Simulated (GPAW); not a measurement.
# Calculated records

### Dielectric function and optical constants of PbI2

It takes space group P-3m1 (No. 164, trigonal). Conventional cell: a = 4.555 Å, b = 4.555 Å, c = 6.977 Å, α = 90.00°, β = 90.00°, γ = 120.00°. Pb has 6 I at 3.21 Å nearest. I has 3 Pb at 3.21 Å nearest. Farther neighbours and most contacts between anions are not listed.

```xyz
3
Lattice="4.5550 0.0000 0.0000 -2.2775 3.9447 0.0000 0.0000 0.0000 6.9770" Properties=species:S:1:pos:R:3 pbc="T T T"
Pb    0.0000    0.0000    0.0000
I     2.2775    1.3149    5.1281
I     0.0000    2.6298    1.8489
```

```yaml
method: DFT, PBE, plane-wave PAW (GPAW data sets), scalar-relativistic, RPA, optical limit
program: GPAW 26.7.0
settings: response mesh 9×9×5, line width 0.15 eV, local field cutoff 50 eV, cutoff 500 eV, RPA kernel
cost: 1 run, 59 s in all on 1 thread of Arm Neoverse V1, shared host (the runs of this entry)
notes: Excitons and phonon-assisted transitions are missing; PBE gaps are as a rule too small, which pulls the onset down and ε∞ up, while the missing spin-orbit coupling works the other way with such heavy atoms. Distinct maxima of Im ε, read by a parabola through the highest points, lie at 4.23 eV (14) and 7.82 eV (3.0) for E ∥ x.
electronic_dielectric_constant_eps_infinity_mean_over_x_y_and_z_by_symmetry_where_fewer_were_run_rpa: 5.71
main_peak_of_im_epsilon_first_axis: 4.23 eV
```

At this level (PBE, RPA) PbI2 has a mean ε∞ = 5.71 and n = 2.54 at 1550 nm (E ∥ x), and Im ε peaks at 4.2 eV (E ∥ x). Local fields change the static value along x from 7.27 to 6.26 (-14 %).

[Machine, clock and banner lines and Python warnings are left out of the logs.]

[Logs are printed without paths, hosts, clocks, repeated set-up lines and the standing remarks that a program may print on its own settings, such as how far it seeks lower states.]

[Hosts, paths, dates, database ids (printed as entryN), source tags and the programs' standing remarks are cut or masked in the printed files.]
